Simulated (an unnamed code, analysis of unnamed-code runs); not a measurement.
# AlN (P6_3mc): V_N, q = +2

One charge state (+2) of a vacancy in AlN (P6_3mc), run in a cell of 72 host atoms with 1 N taken out.

Main program and level: unnamed code; plane-wave PAW DFT, PBE; relaxation and single points of a defect supercell at fixed charge in a uniform background.

### Step 1. Set-up

The cell holds 71 atoms: 36 Al and 35 N. Cell: a = 9.389 Å, b = 9.389 Å, c = 10.035 Å, α = 90.0°, β = 90.0°, γ = 120.0°. It derives from AlN (space group P6_3mc). Nearest the centre at fractional (0.556, 0.444, 0.440): Al26 at 1.90 Å, Al57 at 1.90 Å, Al34 at 1.90 Å, Al33 at 1.91 Å, N32 at 3.09 Å, N63 at 3.09 Å, N39 at 3.09 Å, N28 at 3.09 Å. The cell carries charge +2.

Structure file:

```xyz
71
Lattice="9.3893 0.0000 0.0000 -4.6946 8.1313 0.0000 0.0000 0.0000 10.0348" Properties=species:S:1:pos:R:3 pbc="T T T"
Al    1.5649    0.9035    2.5049
Al    0.0000    1.8070    5.0136
N     1.5649    0.9035    4.4192
N     0.0000    1.8070    1.9104
Al    1.5649    0.9035    7.5223
Al    0.0000    1.8070   10.0310
N     1.5649    0.9035    9.4366
N     0.0000    1.8070    6.9279
Al    0.0000    3.6139    2.5049
Al   -1.5649    4.5174    5.0136
N     0.0000    3.6139    4.4192
N    -1.5649    4.5174    1.9104
Al    0.0000    3.6139    7.5223
Al   -1.5649    4.5174   10.0310
N     0.0000    3.6139    9.4366
N    -1.5649    4.5174    6.9279
Al   -1.5649    6.3244    2.5049
Al   -3.1298    7.2279    5.0136
N    -1.5649    6.3244    4.4192
N    -3.1298    7.2279    1.9104
Al   -1.5649    6.3244    7.5223
Al   -3.1298    7.2279   10.0310
N    -1.5649    6.3244    9.4366
N    -3.1298    7.2279    6.9279
Al    4.6946    0.9035    2.5049
Al    3.1298    1.8070    5.0136
N     4.6946    0.9035    4.4192
N     3.1298    1.8070    1.9104
Al    4.6946    0.9035    7.5223
Al    3.1298    1.8070   10.0310
N     4.6946    0.9035    9.4366
N     3.1298    1.8070    6.9279
Al    3.1298    3.6139    2.5049
Al    1.5649    4.5174    5.0136
N     1.5649    4.5174    1.9104
Al    3.1298    3.6139    7.5223
Al    1.5649    4.5174   10.0310
N     3.1298    3.6139    9.4366
N     1.5649    4.5174    6.9279
Al    1.5649    6.3244    2.5049
Al    0.0000    7.2279    5.0136
N     1.5649    6.3244    4.4192
N     0.0000    7.2279    1.9104
Al    1.5649    6.3244    7.5223
Al    0.0000    7.2279   10.0310
N     1.5649    6.3244    9.4366
N     0.0000    7.2279    6.9279
Al    7.8244    0.9035    2.5049
Al    6.2595    1.8070    5.0136
N     7.8244    0.9035    4.4192
N     6.2595    1.8070    1.9104
Al    7.8244    0.9035    7.5223
Al    6.2595    1.8070   10.0310
N     7.8244    0.9035    9.4366
N     6.2595    1.8070    6.9279
Al    6.2595    3.6139    2.5049
Al    4.6946    4.5174    5.0136
N     6.2595    3.6139    4.4192
N     4.6946    4.5174    1.9104
Al    6.2595    3.6139    7.5223
Al    4.6946    4.5174   10.0310
N     6.2595    3.6139    9.4366
N     4.6946    4.5174    6.9279
Al    4.6946    6.3244    2.5049
Al    3.1298    7.2279    5.0136
N     4.6946    6.3244    4.4192
N     3.1298    7.2279    1.9104
Al    4.6946    6.3244    7.5223
Al    3.1298    7.2279   10.0310
N     4.6946    6.3244    9.4366
N     3.1298    7.2279    6.9279
```

Known beforehand: the electronic dielectric constant, (4.49, 4.49, 4.72), and the static one, (8.15, 8.15, 9.65), computed on the host (DFPT, PBEsol, on the r2SCAN cell), and a cell off the functional's own equilibrium shifts the ionic part.

The cell's shortest repeat is 9.4 Å.

The total moment is held at 1 μB.

### Step 2. Geometry, PBE

Each atom starts 0.05 Å or so off its site in a random direction: a symmetric start keeps its symmetry, and would miss off-centre moves and Jahn–Teller distortions. Forces are taken at the zone centre alone. The cell holds 2 electrons fewer than the neutral one, with a uniform background that keeps it neutral on the whole. The electron count is odd, so at least one spin is unpaired; this run locks the moment at 1 μB.

qp2_M1.relax_smeared/input.yaml reads:

```yaml
crystal:
  lattice:
    - [9.38927087, 9.0e-08, 0.0]
    - [-4.69463551, 8.13134706, 0.0]
    - [0.0, 0.0, 10.03480661]
  atoms:
    - { symbol: Al, position: [0.22222222, 0.11111111, 0.24961769] }
    - { symbol: Al, position: [0.11111111, 0.22222222, 0.49961769] }
    - { symbol: "N", position: [0.22222222, 0.11111111, 0.44038231] }
    - { symbol: "N", position: [0.11111111, 0.22222222, 0.19038231] }
    - { symbol: Al, position: [0.22222222, 0.11111111, 0.74961769] }
    - { symbol: Al, position: [0.11111111, 0.22222222, 0.99961769] }
    - { symbol: "N", position: [0.22222222, 0.11111111, 0.94038231] }
    - { symbol: "N", position: [0.11111111, 0.22222222, 0.69038231] }
    - { symbol: Al, position: [0.22222222, 0.44444444, 0.24961769] }
    - { symbol: Al, position: [0.11111111, 0.55555556, 0.49961769] }
    - { symbol: "N", position: [0.22222222, 0.44444444, 0.44038231] }
    - { symbol: "N", position: [0.11111111, 0.55555556, 0.19038231] }
    - { symbol: Al, position: [0.22222222, 0.44444444, 0.74961769] }
    - { symbol: Al, position: [0.11111111, 0.55555556, 0.99961769] }
    - { symbol: "N", position: [0.22222222, 0.44444444, 0.94038231] }
    - { symbol: "N", position: [0.11111111, 0.55555556, 0.69038231] }
    - { symbol: Al, position: [0.22222222, 0.77777778, 0.24961769] }
    - { symbol: Al, position: [0.11111111, 0.88888889, 0.49961769] }
    - { symbol: "N", position: [0.22222222, 0.77777778, 0.44038231] }
    - { symbol: "N", position: [0.11111111, 0.88888889, 0.19038231] }
    - { symbol: Al, position: [0.22222222, 0.77777778, 0.74961769] }
    - { symbol: Al, position: [0.11111111, 0.88888889, 0.99961769] }
    - { symbol: "N", position: [0.22222222, 0.77777778, 0.94038231] }
    - { symbol: "N", position: [0.11111111, 0.88888889, 0.69038231] }
    - { symbol: Al, position: [0.55555556, 0.11111111, 0.24961769] }
    - { symbol: Al, position: [0.44444444, 0.22222222, 0.49961769] }
    - { symbol: "N", position: [0.55555556, 0.11111111, 0.44038231] }
    - { symbol: "N", position: [0.44444444, 0.22222222, 0.19038231] }
    - { symbol: Al, position: [0.55555556, 0.11111111, 0.74961769] }
    - { symbol: Al, position: [0.44444444, 0.22222222, 0.99961769] }
    - { symbol: "N", position: [0.55555556, 0.11111111, 0.94038231] }
    - { symbol: "N", position: [0.44444444, 0.22222222, 0.69038231] }
    - { symbol: Al, position: [0.55555556, 0.44444444, 0.24961769] }
    - { symbol: Al, position: [0.44444444, 0.55555556, 0.49961769] }
    - { symbol: "N", position: [0.44444444, 0.55555556, 0.19038231] }
    - { symbol: Al, position: [0.55555556, 0.44444444, 0.74961769] }
    - { symbol: Al, position: [0.44444444, 0.55555556, 0.99961769] }
    - { symbol: "N", position: [0.55555556, 0.44444444, 0.94038231] }
    - { symbol: "N", position: [0.44444444, 0.55555556, 0.69038231] }
    - { symbol: Al, position: [0.55555556, 0.77777778, 0.24961769] }
    - { symbol: Al, position: [0.44444444, 0.88888889, 0.49961769] }
    - { symbol: "N", position: [0.55555556, 0.77777778, 0.44038231] }
    - { symbol: "N", position: [0.44444444, 0.88888889, 0.19038231] }
    - { symbol: Al, position: [0.55555556, 0.77777778, 0.74961769] }
    - { symbol: Al, position: [0.44444444, 0.88888889, 0.99961769] }
    - { symbol: "N", position: [0.55555556, 0.77777778, 0.94038231] }
    - { symbol: "N", position: [0.44444444, 0.88888889, 0.69038231] }
    - { symbol: Al, position: [0.88888889, 0.11111111, 0.24961769] }
    - { symbol: Al, position: [0.77777778, 0.22222222, 0.49961769] }
    - { symbol: "N", position: [0.88888889, 0.11111111, 0.44038231] }
    - { symbol: "N", position: [0.77777778, 0.22222222, 0.19038231] }
    - { symbol: Al, position: [0.88888889, 0.11111111, 0.74961769] }
    - { symbol: Al, position: [0.77777778, 0.22222222, 0.99961769] }
    - { symbol: "N", position: [0.88888889, 0.11111111, 0.94038231] }
    - { symbol: "N", position: [0.77777778, 0.22222222, 0.69038231] }
    - { symbol: Al, position: [0.88888889, 0.44444444, 0.24961769] }
    - { symbol: Al, position: [0.77777778, 0.55555556, 0.49961769] }
    - { symbol: "N", position: [0.88888889, 0.44444444, 0.44038231] }
    - { symbol: "N", position: [0.77777778, 0.55555556, 0.19038231] }
    - { symbol: Al, position: [0.88888889, 0.44444444, 0.74961769] }
    - { symbol: Al, position: [0.77777778, 0.55555556, 0.99961769] }
    - { symbol: "N", position: [0.88888889, 0.44444444, 0.94038231] }
    - { symbol: "N", position: [0.77777778, 0.55555556, 0.69038231] }
    - { symbol: Al, position: [0.88888889, 0.77777778, 0.24961769] }
    - { symbol: Al, position: [0.77777778, 0.88888889, 0.49961769] }
    - { symbol: "N", position: [0.88888889, 0.77777778, 0.44038231] }
    - { symbol: "N", position: [0.77777778, 0.88888889, 0.19038231] }
    - { symbol: Al, position: [0.88888889, 0.77777778, 0.74961769] }
    - { symbol: Al, position: [0.77777778, 0.88888889, 0.99961769] }
    - { symbol: "N", position: [0.88888889, 0.77777778, 0.94038231] }
    - { symbol: "N", position: [0.77777778, 0.88888889, 0.69038231] }
  host:
    repeats: [3, 3, 2]
    atoms:
      - { symbol: Al, position: [0.66666667, 0.33333333, 0.49923537] }
      - { symbol: Al, position: [0.33333333, 0.66666667, 0.99923537] }
      - { symbol: "N", position: [0.66666667, 0.33333333, 0.88076463] }
      - { symbol: "N", position: [0.33333333, 0.66666667, 0.38076463] }
total_charge: 2
basis:
  ecutwfc: 420
  xc_grid: 2
hamiltonian:
  xc: pbe
  pseudopotentials: { kind: paw, paw: { folder: soft_1 } }
kpoints:
  mp_grid: { grid: [1, 1, 1] }
magnetization:
  spin_polarized: true
  initial_magnetization: 1
  spin_locking: { lock_magnetization: hard }
scf:
  occupations: { method: fermi_dirac, width: 0.01 }
  max_iter: 60
output:
  forces: true
  charged_corrections:
    epsilon: [4.49, 4.49, 4.72]
    static_epsilon: [8.15, 8.15, 9.65]
    defect_position: [0.555556, 0.444444, 0.440382]
relax:
  f_tol: 0.01
  max_steps: 80
  random_displacement: { amplitude: 0.05, seed: 6718 }
checkpoint:
  write: "../qp2_M1.relax_smeared.run"
  compress: false
  write_wavefunctions: true
  write_every: 100000
```

Run with:

```bash
> dft run input.yaml --threads 4 --pin off --max-ram 7536MiB --backend cpu --events-out ev --progress --plain --runs-dir out
```

Numbers of over 12 decimals in the logs are rounded to 6 here.

What it wrote:

```text
[... repeated set-up lines and file paths are left out, and long positions are rounded to six places ...]
Engine: dft, aarch64-unknown-linux-gnu
Pseudopotentials: kind: paw
Pseudopotential: Al, paw, valence charge 3, recommended cutoff 420 eV (normal), soft_1/Al.paw
Pseudopotential: N, paw, valence charge 5, recommended cutoff 420 eV (normal), soft_1/N.paw
Functional definition: PBE
  parameter kappa = 0.804
  parameter beta = 0.066725
  exchange = pbe_x(kappa = kappa, mu = beta*pi^2/3)
  correlation = pbe_c(beta = beta)
Crystal: 71 atoms, lattice volume = 766.132 Å³
Basis set: ecut = 420 eV, 14913 PW (Γ), exchange–correlation on 128×128×144 points (8 copies of the dense FFT grid, shifted against one another)
Bands: 212, of which v1, the nominal top of the filled ones, is band 141 counted from 1 (140 counted from 0)
Symmetry: 1 space group operations
k-points: 1
Non-local potential: Al, projectors of the file, l = 0: 2, l = 1: 2, l = 2: 1
Non-local potential: N, projectors of the file, l = 0: 2, l = 1: 2, l = 2: 1
PAW form: soft (Blöchl's): semilocal exchange-correlation on the pseudo side does not see the compensation charge
PAW one-centre angular grid: Al, 110 points (default); XC on 64 Gauss nodes
PAW one-centre angular grid: N, 110 points (default); XC on 64 Gauss nodes
Initial density: superposition of atomic densities (chi_scale 0.1, normalization cell, long waves kept (reshape's long-wave potential 0.22 eV rms))
Starting moments: Σ|m| = 1 μB on 71 of 71 sites
Initial wavefunctions: pseudopotential atomic-orbital guess
Functional: x = pbe(κ = 0.804, μ = 0.219515), c = pbe(β = 0.066725)
SCF iter   1: F=—  HF=-32954.081239 eV  |F-HF|=—  |Δ(HF+E_count)|=         —  Δρ=7.28e-2 (↑7.19e-2 ↓7.28e-2)  dr2=2.04e2  dr2_m=6.18e-2  M=1.000 μB ∫|m|=1.011 μB  β_m=0.30  ethr=3.10e-3  ⟨swp⟩=6.0  Hψ=1872  notcnv=0  defer=6
preconditioner: auto → Resta (q_TF=auto, 2.308 Å⁻¹)  ε∞=3.6  [insulator: Δε(μ)=1.573 eV  Ē_g=13.904 eV  σ=0.010 eV  W_gap=1.00  n_scr=156 (ndim 8)  ℏωp=22.5 eV  f_vac=0.000  D(μ)=0.00/eV (n_scr^D=0)  ε∞_Penn≈3.6]
spin=Collinear: Resta preconditioning applied to the charge; magnetization (m = ρ↑ − ρ↓) channel mixes plain (no charge-response kernel on spin).
SCF iter   2: F=—  HF=-32907.168728 eV  |F-HF|=—  |Δ(HF+E_count)|=    4.69e1  Δρ=3.32e-2 (↑3.32e-2 ↓3.21e-2)  dr2=4.14e1  dr2_m=2.53e-2  M=1.000 μB ∫|m|=1.009 μB  β_m=0.41  ethr=3.10e-3  ⟨swp⟩=3.0  Hψ=785  notcnv=0  defer=134
SCF iter   3: F=—  HF=-32896.461508 eV  |F-HF|=—  |Δ(HF+E_count)|=    1.07e1  Δρ=1.48e-2 (↑1.46e-2 ↓1.48e-2)  dr2=4.13e0  dr2_m=9.37e-3  M=1.000 μB ∫|m|=1.050 μB  β_m=0.64  ethr=3.10e-3  ⟨swp⟩=2.5  Hψ=767  notcnv=0  defer=134
SCF iter   4: F=—  HF=-32896.297793 eV  |F-HF|=—  |Δ(HF+E_count)|=   1.64e-1  Δρ=1.22e-2 (↑4.61e-3 ↓1.22e-2)  dr2=3.14e0  dr2_m=1.70e-1  M=1.000 μB ∫|m|=1.156 μB  β_m=0.54  ethr=1.47e-3  ⟨swp⟩=2.0  Hψ=512  notcnv=0  defer=134
SCF iter   5: F=—  HF=-32896.070981 eV  |F-HF|=—  |Δ(HF+E_count)|=   2.27e-1  Δρ=3.95e-3 (↑1.98e-3 ↓3.95e-3)  dr2=3.29e-1  dr2_m=1.32e-2  M=1.000 μB ∫|m|=1.105 μB  β_m=0.47  ethr=1.12e-3  ⟨swp⟩=2.0  Hψ=499  notcnv=0  defer=134
SCF iter   6: F=—  HF=-32896.046139 eV  |F-HF|=—  |Δ(HF+E_count)|=   2.48e-2  Δρ=2.22e-3 (↑7.18e-4 ↓2.22e-3)  dr2=7.54e-2  dr2_m=7.24e-3  M=1.000 μB ∫|m|=1.108 μB  β_m=0.63  ethr=1.17e-4  ⟨swp⟩=2.0  Hψ=360  notcnv=0  defer=134
SCF iter   7: F=—  HF=-32896.047690 eV  |F-HF|=—  |Δ(HF+E_count)|=   1.55e-3  Δρ=1.08e-3 (↑3.67e-4 ↓1.08e-3)  dr2=1.62e-2  dr2_m=1.93e-3  M=1.000 μB ∫|m|=1.111 μB  β_m=0.81  ethr=2.68e-5  ⟨swp⟩=2.0  Hψ=405  notcnv=0  defer=134
SCF iter   8: F=—  HF=-32896.050353 eV  |F-HF|=—  |Δ(HF+E_count)|=   2.66e-3  Δρ=4.00e-4 (↑2.22e-4 ↓4.00e-4)  dr2=3.56e-3  dr2_m=1.46e-4  M=1.000 μB ∫|m|=1.118 μB  β_m=0.69  ethr=5.76e-6  ⟨swp⟩=2.5  Hψ=530  notcnv=0  defer=134
SCF iter   9: F=—  HF=-32896.049937 eV  |F-HF|=—  |Δ(HF+E_count)|=   4.16e-4  Δρ=2.54e-4 (↑6.33e-5 ↓2.54e-4)  dr2=9.66e-4  dr2_m=9.66e-5  M=1.000 μB ∫|m|=1.119 μB  β_m=0.73  ethr=1.27e-6  ⟨swp⟩=2.0  Hψ=533  notcnv=0  defer=134
SCF iter  10: F=—  HF=-32896.050584 eV  |F-HF|=—  |Δ(HF+E_count)|=   6.47e-4  Δρ=6.21e-5 (↑2.85e-5 ↓6.21e-5)  dr2=7.57e-5  dr2_m=4.25e-6  M=1.000 μB ∫|m|=1.120 μB  β_m=0.65  ethr=3.44e-7  ⟨swp⟩=1.5  Hψ=437  notcnv=0  defer=134
SCF iter  11: F=—  HF=-32896.050579 eV  |F-HF|=—  |Δ(HF+E_count)|=   5.02e-6  Δρ=1.89e-5 (↑1.23e-5 ↓1.89e-5)  dr2=4.31e-6  dr2_m=4.96e-7  M=1.000 μB ∫|m|=1.120 μB  β_m=0.70  ethr=2.69e-8  ⟨swp⟩=2.0  Hψ=503  notcnv=0  defer=134
SCF iter  12: F=—  HF=-32896.050580 eV  |F-HF|=—  |Δ(HF+E_count)|=   7.41e-7  Δρ=9.14e-6 (↑5.12e-6 ↓9.14e-6)  dr2=1.48e-6  dr2_m=1.10e-7  M=1.000 μB ∫|m|=1.121 μB  β_m=0.69  ethr=8.90e-10  ⟨swp⟩=3.0  Hψ=991  notcnv=0
SCF iter  13: F=—  HF=-32896.050580 eV  |F-HF|=—  |Δ(HF+E_count)|=   1.47e-7  Δρ=7.06e-6 (↑2.08e-6 ↓7.06e-6)  dr2=8.62e-7  dr2_m=7.54e-8  M=1.000 μB ∫|m|=1.121 μB  β_m=0.61  ethr=5.27e-10  ⟨swp⟩=3.0  Hψ=811  notcnv=0
SCF iter  14: F=-32896.050580 eV  HF=-32896.050580 eV  |F-HF|=1.46e-10  |Δ(HF+E_count)|=   6.54e-8  Δρ=8.25e-7 (↑8.25e-7 ↓7.57e-7)  dr2=8.25e-9  dr2_m=2.09e-9  M=1.000 μB ∫|m|=1.121 μB  ethr=3.07e-10  ⟨swp⟩=2.5  Hψ=717  notcnv=0
SCF 1 converged in 14 iterations: F = -32896.050580 eV  dr2 = 8.25e-9
[...]
relax step   4: F+E_penalty+E_count = -32898.39198409 eV  Δ(F+E_penalty+E_count) = -2.395e-1 eV  max|allowed force component| = 1.200e0 eV/Å  Δτ_max = 0.0728 Å  (7 SCF iters, dr2 threshold 5.26e-5 eV, accepted)
relax step   5: F+E_penalty+E_count = -32898.61184781 eV  Δ(F+E_penalty+E_count) = -2.199e-1 eV  max|allowed force component| = 2.838e-1 eV/Å  Δτ_max = 0.1536 Å  (5 SCF iters, dr2 threshold 1.00e-4 eV, accepted)
relax step   6: F+E_penalty+E_count = -32898.65663192 eV  Δ(F+E_penalty+E_count) = -4.478e-2 eV  max|allowed force component| = 1.448e-1 eV/Å  Δτ_max = 0.0208 Å  (5 SCF iters, dr2 threshold 5.03e-6 eV, accepted)
relax step   7: F+E_penalty+E_count = -32898.66593083 eV  Δ(F+E_penalty+E_count) = -9.299e-3 eV  max|allowed force component| = 7.836e-2 eV/Å  Δτ_max = 0.0491 Å  (6 SCF iters, dr2 threshold 1.31e-6 eV, accepted)
relax step   8: F+E_penalty+E_count = -32898.67158478 eV  Δ(F+E_penalty+E_count) = -5.654e-3 eV  max|allowed force component| = 4.064e-2 eV/Å  Δτ_max = 0.0456 Å  (7 SCF iters, dr2 threshold 1.60e-6 eV, accepted)
relax step   9: F+E_penalty+E_count = -32898.67186814 eV  Δ(F+E_penalty+E_count) = -2.834e-4 eV  max|allowed force component| = 1.017e-2 eV/Å  Δτ_max = 0.0149 Å  (5 SCF iters, dr2 threshold 4.44e-7 eV, accepted)
[...]
relax step  10: F+E_penalty+E_count = -32898.67188081 eV  Δ(F+E_penalty+E_count) = -1.267e-5 eV  max|allowed force component| = 2.691e-4 eV/Å  Δτ_max = 0.0020 Å  (4 SCF iters, accepted)
NSCF: frozen V_eff on 1 k-points
the band table was solved once a step of the walk had ended and its energy, with any forces and stress, was formed, with the checks that follow a solve (2096 applications of the Hamiltonian). They found nothing against the state; [...]
SCF converged after 4 iterations
Magnetization: 1.0000 μB (141.0000 up, 140.0000 down)
Absolute magnetization: 1.0682 μB (∫|ρ↑−ρ↓|, with the PAW one-centre terms)
Spin contamination: 0.0037 ħ² per cell (⟨S²⟩ above its minimum at these occupations)
Per-site moments (μB) at R_I (Å): [(-4.340764253378242e-5, 0.778276), (-1.9134248129633373e-6, 0.780793), (0.00630878, 0.763079), [... 68 left out ...]
Free energy (F): -32898.671881 eV
Harris-Foulkes:  -32898.671881 eV  (|F-HF|=9.53e-10)
Internal energy: -32898.671881 eV  (E = F + TS)
E sigma→0 (E₀):  -32898.671881 eV
Fermi energy:    7.621965 (↑ 9.041465, ↓ 7.520242) eV
--- Per-component energies (eV) ---
  E_band       = 472.375179
  E_kinetic    = 5468.349455
  E_local      = -7818.620517  (includes V_loc(G=0)·N_el)
  E_nonlocal   = 1557.361437
  E_hartree    = 2924.158510
  E_xc         = -3479.217601
  E_vxc        = -3740.979114  (∫ρ·V_xc dr)
  E_paw        = -21389.979121  (= ΣΔE_a)
  E_vpaw       = -842.082799  (= ΣTr[D̂ρ^β])
  E_aug_tail   = 0.030151  (compensation charges beyond the density's cutoff)
  E_ewald      = -10160.754195
  E_smearing   = -0.000000  (= −TS)
  E_closure    = 0.000000  (closes the sum)
  E_deformation_potential = 33.421565  (in the stress; not in F)
  Σ components = -32898.671881   (vs F -32898.671881, Δ=0.00e0)
--- Forces (eV/Å), atoms counted from 1 ---
  atom   1  Al    -0.00012839    -0.00010803    -0.00007362
  atom   2  Al     0.00006904     0.00004305     0.00009658
  [... 23 atoms left out ...]
  atom  26  Al     0.00000284     0.00002544     0.00016431
  [... 1 atom left out ...]
  atom  28  N      0.00001074     0.00026916     0.00015389
  [... 3 atoms left out ...]
  atom  32  N     -0.00000614    -0.00005454    -0.00021740
  atom  33  Al    -0.00001628     0.00000426     0.00003309
  atom  34  Al     0.00009299    -0.00002674     0.00016906
  atom  35  N      0.00021159    -0.00012445     0.00016265
  [... 3 atoms left out ...]
  atom  39  N     -0.00007294     0.00002073    -0.00020500
  [... 17 atoms left out ...]
  atom  57  Al    -0.00001488     0.00002132     0.00016952
  [... 1 atom left out ...]
  atom  59  N     -0.00024917    -0.00016708     0.00013792
  [... 3 atoms left out ...]
  atom  63  N      0.00002281     0.00000144    -0.00020601
  [... 8 atoms left out ...]
  max |Σ_I F_I| component: 9.61e-5 eV/Å
--- Charged-cell corrections in eV (Makov–Payne, q = +2.000 e, ε = [8.150, 8.150, 9.650]) ---
  F (periodic)     = -32898.671881  (uncorrected; the corrections below are reported, never added to it)
  E_corr1          = +1.043158  (monopole, q²α_M/2ε̄L, of the cell on which ε is isotropic)
  F Makov-Payne    = -32897.628723  (F + E_corr1; no measured alignment; for a localised charge, not one spread in a band: unchecked)
  no potential alignment in this run, which stands beside a crystal: run the host's input off dft write-host-input, and read the two finished runs by dft place-levels (neither reads a slab, a wire or a sheet, whose cell leaves a vacuum)
--- Band table (eV) ---
  k-point 0 ↑: bands = ["-8.1631", "-7.3763", "-7.3066", "-7.0983", [... 204 left out ...] "17.0810", "17.1242", "17.1831", "17.3454"]
  k-point 0 ↓: bands = ["-8.1524", "-7.3656", "-7.2945", "-7.0806", [... 204 left out ...] "17.1057", "17.1483", "17.1949", "17.4333"]
--- Relaxed structure (10 steps of the walk, 10 accepted, 0 SCFs on fresh bases) ---
  F+E_penalty+E_count = -32898.67188081 eV   max|allowed force component| = 2.691e-4 eV/Å
  atoms:
    - { symbol: Al, position: [0.220742, 0.111504, 0.248562] }
    - { symbol: Al, position: [0.109458, 0.222196, 0.501047] }
    [... 23 atoms left out ...]
    - { symbol: Al, position: [0.433192, 0.200685, 0.507810] }
    [... 1 atom left out ...]
    - { symbol: N, position: [0.443156, 0.220612, 0.189919] }
    [... 3 atoms left out ...]
    - { symbol: N, position: [0.444830, 0.223960, 0.693148] }
    - { symbol: Al, position: [0.555445, 0.445189, 0.205367] }
    - { symbol: Al, position: [0.433191, 0.567441, 0.507810] }
    - { symbol: N, position: [0.443156, 0.557477, 0.189919] }
    [... 3 atoms left out ...]
    - { symbol: N, position: [0.444830, 0.555804, 0.693148] }
    [... 17 atoms left out ...]
    - { symbol: Al, position: [0.799947, 0.567440, 0.507810] }
    [... 1 atom left out ...]
    - { symbol: N, position: [0.780021, 0.557477, 0.189919] }
    [... 3 atoms left out ...]
    - { symbol: N, position: [0.776674, 0.555804, 0.693148] }
    [... 8 atoms left out ...]
```

Elapsed: 66 s, on 4 threads of Arm Neoverse V2, shared host; peak memory 1.2 GiB.

(Part 1 of 2 ends here.)

[Logs are printed without paths, hosts, clocks, repeated set-up lines and the standing remarks that a program may print on its own settings, such as how far it seeks lower states.]

[Hosts, paths, dates, database ids (printed as entryN), source tags and the programs' standing remarks are cut or masked in the printed files.]

[A defect's name tells the site on which it was built; relaxed atoms can leave that site.]

[For some hosts the program warned that the k-mesh of the response run may be too coarse for force constants and the static dielectric constant; such warnings are not shown here.]
